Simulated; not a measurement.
**How the geometry moves the gap of HfO2 (P2_1/c)**

Wanted: the change of the gap of HfO2 (P2_1/c) on relaxing cell and ions.

Method: PBE, HSE06 and G0W0, plane waves, PAW.

## Step 1: Starting point

Symmetry: P2_1/c, No. 14, monoclinic system. The conventional cell has a = 5.118 Å, b = 5.186 Å, c = 5.284 Å, α = 90.00°, β = 99.35°, γ = 90.00°. Nearest to Hf lie 7 O at 2.03 to 2.25 Å. Nearest to O lie 4 Hf at 2.14 to 2.25 Å. Nearest to O lie 3 Hf at 2.03 to 2.12 Å. Farther neighbours and most contacts between anions are not listed.

The cell and positions come from the Crystallography Open Database and are kept as given unless a step says otherwise. Spin-orbit coupling is left out unless a step names it. The default PAW set here is soft_2. Its files were made with PBE.

## Step 2: PBE bands at the given cell

Levels along a band path, at the cheap level, show where the edges lie and whether the meshes to come will hold them.

This step: DFT, PBE, plane waves, PAW.

Input file input.yaml:

```yaml
crystal:
  lattice:
    - [5.118, 0.0, 0.0]
    - [0.0, 5.1857, 0.0]
    - [-0.8586630598, 0.0, 5.2138671406]
  atoms:
    - { symbol: Hf, position: [0.2755, 0.0397, 0.208] }
    - { symbol: Hf, position: [0.7245, 0.5397, 0.292] }
    - { symbol: Hf, position: [0.7245, 0.9603, 0.792] }
    - { symbol: Hf, position: [0.2755, 0.4603, 0.708] }
    - { symbol: O, position: [0.4487, 0.7581, 0.4801] }
    - { symbol: O, position: [0.5513, 0.2581, 0.0199] }
    - { symbol: O, position: [0.5513, 0.2419, 0.5199] }
    - { symbol: O, position: [0.4487, 0.7419, 0.9801] }
    - { symbol: O, position: [0.0742, 0.3316, 0.3467] }
    - { symbol: O, position: [0.9258, 0.8316, 0.1533] }
    - { symbol: O, position: [0.9258, 0.6684, 0.6533] }
    - { symbol: O, position: [0.0742, 0.1684, 0.8467] }
kpoints:
  mp_grid: { grid: [4, 4, 4] }
  band_path:
    path:
      - [0.0, 0.0, 0.0]
      - [0.0, 0.5, 0.0]
      - [0.0, 0.5, 0.5]
      - [0.0, 0.0, 0.5]
      - [0.0, 0.0, 0.0]
      - [-0.5, 0.0, 0.5]
      - [-0.5, 0.5, 0.5]
      - [0.0, 0.5, 0.0]
      - [-0.5, 0.5, 0.0]
      - [-0.5, 0.0, 0.0]
      - [0.0, 0.0, 0.0]
    npoints: 10
hamiltonian:
  xc: pbe
scf:
  occupations: { method: fermi_dirac, width: 0.02 }
  n_extra_bands: 8
output:
  eigenvalues: true
  forces: true
  stress: true
  write_density: true
  write_potential: true
  elf: true
  volumetric_format: npy
```

Command:

```console
> dft run input.yaml --threads 3 --pin off --max-ram 92160MiB --backend cuda --events-out ev --progress --plain --runs-dir out --devices 1 --max-vram 13GiB
```

Numbers of over 12 decimals in the logs are rounded to 6 here.

What it wrote:

```text
scf.n_extra_bands = 8 over 76 filled bands (N_el = 152.0): the run solves 84 bands
GPUs: using 1 of 1 available (devices: 1).
Engine: dft, x86_64-unknown-linux-gnu
Pseudopotentials: kind: paw
Pseudopotential: Hf, paw, valence charge 26, recommended cutoff 420 eV (normal), Hf.paw
Pseudopotential: O, paw, valence charge 6, recommended cutoff 420 eV (normal), O.paw
Functional definition: PBE
  parameter kappa = 0.804
  parameter beta = 0.066725
  exchange = pbe_x(kappa = kappa, mu = beta*pi^2/3)
  correlation = pbe_c(beta = beta)
device memory: the entry about to start is reckoned to put 4.4 GiB on a device that reports 53.4 GiB free (of which the cap on the GPU budget leaves the run 13.0 GiB)
GPU FFT provider: cuFFT
GPU libraries: cuBLAS 13.8.2, cuFFT 12.4.0, cuSOLVER 12.3.4
Crystal: 12 atoms, lattice volume = 138.378 Å³
Basis set: ecut = 420 eV, 2699 PW (Γ), exchange–correlation on 72×72×72 points (8 copies of the dense FFT grid, shifted against one another)
Bands: 84, of which v1, the nominal top of the filled ones, is band 76 counted from 1 (75 counted from 0)
Symmetry: 4 space group operations
Space group: P21/c (ITA 14), of the structure as read, at distance tolerance 5.2e-5 Å
k-points: 30 of 64
Non-local potential: Hf, projectors of the file, l = 0: 3, l = 1: 2, l = 2: 2, l = 3: 3
Non-local potential: O, projectors of the file, l = 0: 2, l = 1: 2, l = 2: 1
PAW form: soft (Blöchl's): semilocal exchange-correlation on the pseudo side does not see the compensation charge
PAW one-centre angular grid: Hf, 590 points (default); XC on 64 Gauss nodes
PAW one-centre angular grid: O, 110 points (default); XC on 64 Gauss nodes
Initial density: superposition of atomic densities (neutral atoms: chi_scale 0, normalization atom), corrected by the library's trained network
Initial wavefunctions: pseudopotential atomic-orbital guess
GPU buffer pool allocated for 46656 grid points (all kernels)
GPU transforms: local potential and band sums: pruned to the plane-wave sphere, on 36×36×36
Functional: x = pbe(κ = 0.804, μ = 0.219515), c = pbe(β = 0.066725)
SCF iter   1: F=—  HF=-67446.628591 eV  |F-HF|=—  |Δ(HF+E_count)|=         —  Δρ=2.97e-3  dr2=5.15e-3  ethr=1.77e-3  ⟨swp⟩=5.5  Hψ=8179  notcnv=0
preconditioner: auto → Resta (q_TF=auto, 2.771 Å⁻¹)  ε∞=5.9  [insulator: Δε(μ)=4.167 eV  Ē_g=17.093 eV  σ=0.020 eV  W_gap=1.00  n_scr=52 (ndim 8)  ℏωp=37.9 eV  f_vac=0.076  D(μ)=0.00/eV (n_scr^D=0)  ε∞_Penn≈5.9]
SCF iter   2: F=—  HF=-67446.629674 eV  |F-HF|=—  |Δ(HF+E_count)|=   1.08e-3  Δρ=1.51e-3  dr2=1.09e-3  ethr=3.39e-6  ⟨swp⟩=2.0  Hψ=5264  notcnv=0  defer=89
SCF iter   3: F=—  HF=-67446.630838 eV  |F-HF|=—  |Δ(HF+E_count)|=   1.16e-3  Δρ=5.46e-4  dr2=2.54e-4  ethr=7.18e-7  ⟨swp⟩=2.0  Hψ=4114  notcnv=0  defer=89
SCF iter   4: F=—  HF=-67446.631265 eV  |F-HF|=—  |Δ(HF+E_count)|=   4.27e-4  Δρ=1.10e-4  dr2=1.59e-5  ethr=1.67e-7  ⟨swp⟩=2.0  Hψ=4231  notcnv=0  defer=89
SCF iter   5: F=—  HF=-67446.631373 eV  |F-HF|=—  |Δ(HF+E_count)|=   1.08e-4  Δρ=5.41e-5  dr2=4.07e-6  ethr=1.05e-8  ⟨swp⟩=2.0  Hψ=4318  notcnv=0  defer=89
SCF iter   6: F=—  HF=-67446.631373 eV  |F-HF|=—  |Δ(HF+E_count)|=   5.35e-7  Δρ=2.39e-5  dr2=6.89e-7  ethr=2.67e-9  ⟨swp⟩=2.0  Hψ=4231  notcnv=0  defer=89
SCF iter   7: F=-67446.631374 eV  HF=-67446.631373 eV  |F-HF|=5.90e-8  |Δ(HF+E_count)|=   1.50e-7  Δρ=6.51e-6  dr2=6.51e-8  ethr=6.58e-11  ⟨swp⟩=11.2  Hψ=19975  notcnv=0
SCF 1 converged in 7 iterations: F = -67446.631374 eV  dr2 = 6.51e-8
[...]
device memory: the entry about to start is reckoned to put 3.6 GiB on a device that reports 51.2 GiB free (of which the cap on the GPU budget leaves the run 13.0 GiB)
NSCF: frozen V_eff on 101 k-points
SCF converged after 7 iterations
Free energy (F): -67446.631374 eV
Harris-Foulkes:  -67446.631373 eV  (|F-HF|=5.90e-8)
Internal energy: -67446.631374 eV  (E = F + TS)
E sigma→0 (E₀):  -67446.631374 eV
Fermi energy:    16.200224 eV
--- Per-component energies (eV) ---
  E_band       = 13.395941
  E_kinetic    = 3092.446447
  E_local      = -24595.718132  (includes V_loc(G=0)·N_el)
  E_nonlocal   = -4587.045248
  E_hartree    = 11256.345383
  E_xc         = -1792.282326
  E_vxc        = -1820.680464  (∫ρ·V_xc dr)
  E_paw        = -28975.035525  (= ΣΔE_a)
  E_vpaw       = 5411.701212  (= ΣTr[D̂ρ^β])
  E_aug_tail   = 0.019878  (compensation charges beyond the density's cutoff)
  E_ewald      = -21845.361851
  E_smearing   = -0.000000  (= −TS)
  E_closure    = 0.000000  (closes the sum)
  Σ components = -67446.631374   (vs F -67446.631374, Δ=0.00e0)
--- Forces (eV/Å), atoms counted from 1 ---
  atom   1  Hf     0.20601313    -0.00579517     0.09202584
  atom   2  Hf    -0.20601313    -0.00579517    -0.09202584
  atom   3  Hf    -0.20601313     0.00579517    -0.09202584
  atom   4  Hf     0.20601313     0.00579517     0.09202584
  atom   5  O     -0.15326723    -0.03071724    -0.07361327
  atom   6  O      0.15326723    -0.03071724     0.07361327
  atom   7  O      0.15326723     0.03071724     0.07361327
  atom   8  O     -0.15326723     0.03071724    -0.07361327
  atom   9  O     -0.41509356     0.18317019    -0.16175738
  atom  10  O      0.41509356     0.18317019     0.16175738
  atom  11  O      0.41509356    -0.18317019     0.16175738
  atom  12  O     -0.41509356    -0.18317019    -0.16175738
  max |Σ_I F_I| component: 5.55e-17 eV/Å
--- Stress (GPa, compression-positive) ---
        5.843375       0.000000       0.468711
        0.000000       5.225357       0.000000
        0.468710       0.000000       6.528156
  P = ⅓ Tr σ = 5.8656 GPa (58.656 kbar)
--- Band table (eV; the first three rows and the last of 30) ---
  k-point 0: bands = [... 72 lower, 13.6273, 13.6436, 13.9810, 14.1213, 18.7055, 19.2716, 19.4465, 19.6676, ... 4 higher]
  k-point 1: bands = [... 72 lower, 13.3521, 13.5689, 13.8026, 13.9106, 18.7944, 19.1417, 19.2697, 19.7014, ... 4 higher]
  k-point 2: bands = [... 72 lower, 13.3361, 13.3361, 13.6546, 13.6546, 18.9531, 18.9531, 19.3950, 19.3950, ... 4 higher]
  k-point 29: bands = [... 72 lower, 13.1185, 13.1185, 13.4101, 13.4101, 18.7628, 18.7628, 19.4657, 19.4657, ... 4 higher]
```

The job ended after 9 s (1 × NVIDIA H100 80GB HBM3 (shared by 6 runs) with 3 threads of AMD EPYC 7R13 (Zen 3), shared host; peak memory 1 GiB).

Reading the cycles: dr2 is the Hartree energy of the density residual (eV), the measure of convergence; HF is the Harris–Foulkes estimate of the energy, which meets the free energy F at convergence.

Numbers from this step:

```yaml
pressure: 5.866 GPa
filled_bands: 76
gap: 4.154 eV
valence_top_at: Γ
conduction_bottom_at: Y_2
least_direct_gap: 4.247 eV
```

The gap is indirect, with the least direct gap 0.09 eV higher. The pressure of 6 GPa says that this functional would expand the cell; it is kept.

## Step 3: Relaxing cell and ions

Gaps follow bond lengths, so the structure is brought to rest first.

input.yaml, the sections that differ from step 2:

```yaml
kpoints:
  mp_grid: { grid: [4, 4, 4] }
scf:
  occupations: { method: fermi_dirac, width: 0.02 }
relax:
  f_tol: 0.01
  max_steps: 60
  cell: {}
# crystal, hamiltonian: as in step 2
# output: removed
```

What it wrote:

```text
GPUs: using 1 of 1 available (devices: 1).
[...]
GPU FFT provider: cuFFT
GPU libraries: cuBLAS 13.8.2, cuFFT 12.4.0, cuSOLVER 12.3.4
Crystal: 12 atoms, lattice volume = 138.378 Å³
Basis set: ecut = 420 eV, 2699 PW (Γ), exchange–correlation on 72×72×72 points (8 copies of the dense FFT grid, shifted against one another)
Bands: 92, of which v1, the nominal top of the filled ones, is band 76 counted from 1 (75 counted from 0)
Symmetry: 4 space group operations
[...]
k-points: 30 of 64
[...]
GPU buffer pool allocated for 46656 grid points (all kernels)
[...]
SCF iter   1: F=—  HF=-67446.628494 eV  |F-HF|=—  |Δ(HF+E_count)|=         —  Δρ=2.97e-3  dr2=5.18e-3  ethr=1.77e-3  ⟨swp⟩=5.9  Hψ=8522  notcnv=0  defer=128
[...]
SCF iter   7: F=-67446.631374 eV  HF=-67446.631373 eV  |F-HF|=5.29e-8  |Δ(HF+E_count)|=   1.23e-7  Δρ=5.80e-6  dr2=5.11e-8  ethr=6.58e-11  ⟨swp⟩=3.4  Hψ=11344  notcnv=0
SCF 1 converged in 7 iterations: F = -67446.631374 eV  dr2 = 5.11e-8
[...]
relax step   1: F+E_penalty+E_count = -67446.63137355 eV  Δ(F+E_penalty+E_count) = +0.000e0 eV  max|allowed force component| = 4.151e-1 eV/Å  Δτ_max = 0.0000 Å  P = +5.866 GPa  Ω = 138.378 Å³  (7 SCF iters, dr2 threshold 1.00e-7 eV, accepted)
[...]
relax step   2: F+E_penalty+E_count = -67446.67551515 eV  Δ(F+E_penalty+E_count) = -4.414e-2 eV  max|allowed force component| = 2.052e-1 eV/Å  Δτ_max = 0.0301 Å  P = -1.302 GPa  Ω = 142.193 Å³  energy of the carried Pulay correction = -1.850e-2 eV  (8 SCF iters, dr2 threshold 1.20e-6 eV, accepted)
[...]
relax step   4: F+E_penalty+E_count = -67446.69884785 eV  Δ(F+E_penalty+E_count) = -1.058e-3 eV  max|allowed force component| = 5.586e-2 eV/Å  Δτ_max = 0.0187 Å  P = -0.305 GPa  Ω = 141.876 Å³  energy of the carried Pulay correction = -1.698e-2 eV  (6 SCF iters, dr2 threshold 7.55e-7 eV, accepted)
[...]
relax step   6: F+E_penalty+E_count = -67446.70118730 eV  Δ(F+E_penalty+E_count) = +2.278e-4 eV  max|allowed force component| = 1.828e-3 eV/Å  Δτ_max = 0.0044 Å  P = -0.006 GPa  Ω = 141.771 Å³  energy of the carried Pulay correction = -1.647e-2 eV  (5 SCF iters, dr2 threshold 1.60e-7 eV, accepted)
[...]
relax step   8: F+E_penalty+E_count = -67446.71923684 eV  Δ(F+E_penalty+E_count) = +6.347e-4 eV  max|allowed force component| = 7.933e-3 eV/Å  Δτ_max = 0.0024 Å  P = +0.001 GPa  Ω = 141.927 Å³  energy of the carried Pulay correction = -7.531e-4 eV  (5 SCF iters, dr2 threshold 1.98e-7 eV, accepted)
[...]
relax step   9: F+E_penalty+E_count = -67446.71996942 eV  Δ(F+E_penalty+E_count) = -7.326e-4 eV  max|allowed force component| = 8.116e-3 eV/Å  Δτ_max = 0.0000 Å  P = +0.005 GPa  Ω = 141.927 Å³  stress off target by 1.80e-2 GPa  SCF on the basis re-selected at this cell (its energy is not comparable with the rows above)  (7 SCF iters)
[...]
SCF converged after 7 iterations
Free energy (F): -67446.719969 eV
[...]
Internal energy: -67446.719969 eV  (E = F + TS)
E sigma→0 (E₀):  -67446.719969 eV
Fermi energy:    15.714907 eV
[...]
--- Forces (eV/Å), atoms counted from 1 ---
  atom   1  Hf     0.00811645    -0.00039402    -0.00006099
  atom   2  Hf    -0.00811645    -0.00039402     0.00006099
  atom   3  Hf    -0.00811645     0.00039402     0.00006099
  atom   4  Hf     0.00811645     0.00039402    -0.00006099
  atom   5  O      0.00176137    -0.00003712    -0.00108379
  atom   6  O     -0.00176137    -0.00003712     0.00108379
  atom   7  O     -0.00176137     0.00003712     0.00108379
  atom   8  O      0.00176137     0.00003712    -0.00108379
  atom   9  O     -0.00094787     0.00010879    -0.00029297
  atom  10  O      0.00094787     0.00010879     0.00029297
  atom  11  O      0.00094787    -0.00010879     0.00029297
  atom  12  O     -0.00094787    -0.00010879    -0.00029297
  max |Σ_I F_I| component: 4.34e-19 eV/Å
--- Stress (GPa, compression-positive) ---
        0.009306       0.000000      -0.007662
        0.000000      -0.004804       0.000000
       -0.007662       0.000000       0.011254
  P = ⅓ Tr σ = 0.0053 GPa (0.053 kbar)
--- Band table (eV; the first three rows and the last of 30) ---
  k-point 0: bands = [... 72 lower, 13.1392, 13.1934, 13.4848, 13.6916, 18.2210, 18.6851, 18.7936, 19.1435, ... 12 higher]
  k-point 1: bands = [... 72 lower, 12.8848, 13.0911, 13.3035, 13.4650, 18.2795, 18.5467, 18.7091, 19.1618, ... 12 higher]
  k-point 2: bands = [... 72 lower, 12.8554, 12.8554, 13.1952, 13.1952, 18.4014, 18.4014, 18.8443, 18.8443, ... 12 higher]
  k-point 29: bands = [... 72 lower, 12.6612, 12.6612, 12.9571, 12.9571, 18.1773, 18.1773, 18.8680, 18.8680, ... 12 higher]
--- Relaxed structure (7 steps of the walk, 7 accepted, 2 SCFs on fresh bases) ---
  F+E_penalty+E_count = -67446.71996942 eV   max|allowed force component| = 8.116e-3 eV/Å   (the final SCF, on the basis selected at the relaxed cell)
  cell:  # Å, volume = 141.9270 Å³
    - [5.160939, 0, -0.015394]
    - [0, 5.212081, 0]
    - [-0.881549, 0, 5.278877]
  atoms:
    - { symbol: Hf, position: [0.275702, 0.042872, 0.208387] }
    - { symbol: Hf, position: [0.724298, 0.542872, 0.291613] }
    - { symbol: Hf, position: [0.724298, 0.957128, 0.791613] }
    - { symbol: Hf, position: [0.275702, 0.457128, 0.708387] }
    - { symbol: O, position: [0.449129, 0.757211, 0.476669] }
    - { symbol: O, position: [0.550871, 0.257211, 0.023331] }
    - { symbol: O, position: [0.550871, 0.242789, 0.523331] }
    - { symbol: O, position: [0.449129, 0.742789, 0.976669] }
    - { symbol: O, position: [0.067177, 0.328674, 0.348438] }
    - { symbol: O, position: [0.932823, 0.828674, 0.151562] }
    - { symbol: O, position: [0.932823, 0.671326, 0.651562] }
    - { symbol: O, position: [0.067177, 0.171326, 0.848438] }
```

Wall time 17 s (1 × NVIDIA H100 80GB HBM3 (shared by 6 runs) with 3 threads); peak memory 0.97 GiB; 26 s of CPU time.

Step by step:

| step | energy less that of the first step (eV) | largest force component (eV/Å) | pressure (GPa) | volume (Å³) |
| --- | --- | --- | --- | --- |
| 1 | 0.0000 | 0.4151 | 5.87 | 138.38 |
| 2 | -0.0441 | 0.2052 | -1.30 | 142.19 |
| 3 | -0.0664 | 0.0755 | -0.38 | 141.78 |
| 4 | -0.0675 | 0.0559 | -0.31 | 141.88 |
| 5 | -0.0700 | 0.0257 | 0.11 | 141.68 |
| 6 | -0.0698 | 0.0018 | -0.01 | 141.77 |
| 7* | -0.0885 | 0.0017 | 0.22 | 141.77 |
| 8 | -0.0879 | 0.0079 | 0.00 | 141.93 |
| 9* | -0.0886 | 0.0081 | 0.01 | 141.93 |

Relaxation steps marked * repeat the geometry before them on a plane-wave basis chosen anew for their cell, so energy and pressure can jump there.

Forces are held to the 4 operations that the run works with; a distortion that breaks them can't arise in this run.

| cell as run | before | after | change |
| --- | --- | --- | --- |
| a (Å) | 5.118 | 5.161 | +0.8 % |
| b (Å) | 5.186 | 5.212 | +0.5 % |
| c (Å) | 5.284 | 5.352 | +1.3 % |
| β (°) | 99.35 | 99.65 | +0.3 % |
| volume (Å³/atom) | 11.53 | 11.83 | +2.6 % |

The atoms that moved most (Å, as changes of fractional coordinates times the final cell):

| atom | dx | dy | dz | length |
| --- | --- | --- | --- | --- |
| O10 | 0.038 | -0.015 | -0.009 | 0.042 |
| O9 | -0.038 | -0.015 | 0.009 | 0.042 |
| O12 | -0.038 | 0.015 | 0.009 | 0.042 |
| O11 | 0.038 | 0.015 | -0.009 | 0.042 |
| O5 | 0.005 | -0.005 | -0.018 | 0.019 |
| O7 | -0.005 | 0.005 | 0.018 | 0.019 |
| O8 | 0.005 | 0.005 | -0.018 | 0.019 |
| O6 | -0.005 | -0.005 | 0.018 | 0.019 |

Final coordinates:

```cif
data_structure
_symmetry_space_group_name_H-M 'P 1'
_symmetry_Int_Tables_number 1
_cell_length_a 5.1610
_cell_length_b 5.2121
_cell_length_c 5.3520
_cell_angle_alpha 90.000
_cell_angle_beta 99.652
_cell_angle_gamma 90.000
_cell_volume 141.93
loop_
_atom_site_label
_atom_site_type_symbol
_atom_site_fract_x
_atom_site_fract_y
_atom_site_fract_z
_atom_site_occupancy
Hf1 Hf 0.27570 0.04287 0.20839 1
Hf2 Hf 0.72430 0.54287 0.29161 1
Hf3 Hf 0.72430 0.95713 0.79161 1
Hf4 Hf 0.27570 0.45713 0.70839 1
O5 O 0.44913 0.75721 0.47667 1
O6 O 0.55087 0.25721 0.02333 1
O7 O 0.55087 0.24279 0.52333 1
O8 O 0.44913 0.74279 0.97667 1
O9 O 0.06718 0.32867 0.34844 1
O10 O 0.93282 0.82867 0.15156 1
O11 O 0.93282 0.67133 0.65156 1
O12 O 0.06718 0.17133 0.84844 1
```

## Step 4: PBE at the relaxed cell

Input file input.yaml:

```yaml
crystal:
  lattice:
    - [5.1609386555, 0.0, -0.0153940238]
    - [0.0, 5.212081384, 0.0]
    - [-0.8815493889, 0.0, 5.2788768953]
  atoms:
    - { symbol: Hf, position: [0.2757021453, 0.0428720016, 0.2083869976] }
    - { symbol: Hf, position: [0.7242978547, 0.5428720016, 0.2916130024] }
    - { symbol: Hf, position: [0.7242978547, 0.9571279984, 0.7916130024] }
    - { symbol: Hf, position: [0.2757021453, 0.4571279984, 0.7083869976] }
    - { symbol: O, position: [0.4491289685, 0.7572108316, 0.4766686246] }
    - { symbol: O, position: [0.5508710315, 0.2572108316, 0.0233313754] }
    - { symbol: O, position: [0.5508710315, 0.2427891684, 0.5233313754] }
    - { symbol: O, position: [0.4491289685, 0.7427891684, 0.9766686246] }
    - { symbol: O, position: [0.0671765414, 0.3286738502, 0.3484375224] }
    - { symbol: O, position: [0.9328234586, 0.8286738502, 0.1515624776] }
    - { symbol: O, position: [0.9328234586, 0.6713261498, 0.6515624776] }
    - { symbol: O, position: [0.0671765414, 0.1713261498, 0.8484375224] }
kpoints:
  mp_grid: { grid: [4, 4, 4] }
  band_path:
    path:
      - [0.0, 0.0, 0.0]
      - [0.0, 0.5, 0.0]
      - [0.0, 0.5, 0.5]
      - [0.0, 0.0, 0.5]
      - [0.0, 0.0, 0.0]
      - [-0.5, 0.0, 0.5]
      - [-0.5, 0.5, 0.5]
      - [0.0, 0.5, 0.0]
      - [-0.5, 0.5, 0.0]
      - [-0.5, 0.0, 0.0]
      - [0.0, 0.0, 0.0]
    npoints: 10
hamiltonian:
  xc: pbe
scf:
  occupations: { method: fermi_dirac, width: 0.02 }
  n_extra_bands: 8
output:
  eigenvalues: true
  forces: true
  stress: true
```

What it wrote:

```text
[...]
GPUs: using 1 of 1 available (devices: 1).
[...]
GPU FFT provider: cuFFT
GPU libraries: cuBLAS 13.8.2, cuFFT 12.4.0, cuSOLVER 12.3.4
Crystal: 12 atoms, lattice volume = 141.927 Å³
Basis set: ecut = 420 eV, 2773 PW (Γ), exchange–correlation on 72×72×72 points (8 copies of the dense FFT grid, shifted against one another)
[...]
k-point 0: bands = [... 72 lower, 13.1391, 13.1934, 13.4847, 13.6915, 18.2210, 18.6851, 18.7936, 19.1435, ... 4 higher]
  k-point 1: bands = [... 72 lower, 12.8847, 13.0911, 13.3034, 13.4650, 18.2794, 18.5467, 18.7090, 19.1618, ... 4 higher]
  k-point 2: bands = [... 72 lower, 12.8553, 12.8553, 13.1951, 13.1951, 18.4013, 18.4013, 18.8442, 18.8442, ... 4 higher]
  k-point 29: bands = [... 72 lower, 12.6611, 12.6611, 12.9571, 12.9571, 18.1773, 18.1773, 18.8680, 18.8680, ... 4 higher]
[key lines of the parts left out:]
SCF converged after 8 iterations
Free energy (F): -67446.719969 eV
Fermi energy:    15.714866 eV
P = ⅓ Tr σ = 0.0050 GPa (0.050 kbar)
```

The job ended after 9.2 s (1 × NVIDIA H100 80GB HBM3 (shared by 6 runs) with 3 threads; peak memory 0.94 GiB; 13 s of CPU time).

This step gave:

```
pressure             : 0.004954 GPa
gap                  : 4.042 eV
valence top at       : Γ
conduction bottom at : Y_2
least direct gap     : 4.127 eV
```

The gap is indirect, with the least direct gap 0.08 eV higher.

(Continued in part 2 of 2.)

[Paths, hosts, dates, memory and timing lines, banners, echoed tables and standing remarks are left out of the program output.]

[Logs are printed without paths, hosts, clocks, repeated set-up lines and the standing remarks that a program may print on its own settings, such as how far it seeks lower states.]

[Runs of the session that timed out or met a known fault of the program may be left out.]

[Cells called generated may have been cut or substituted from an entry of the Crystallography Open Database or the Materials Project.]

[Hosts, paths, dates, database ids (printed as entryN), source tags and the programs' standing remarks are cut or masked in the printed files.]
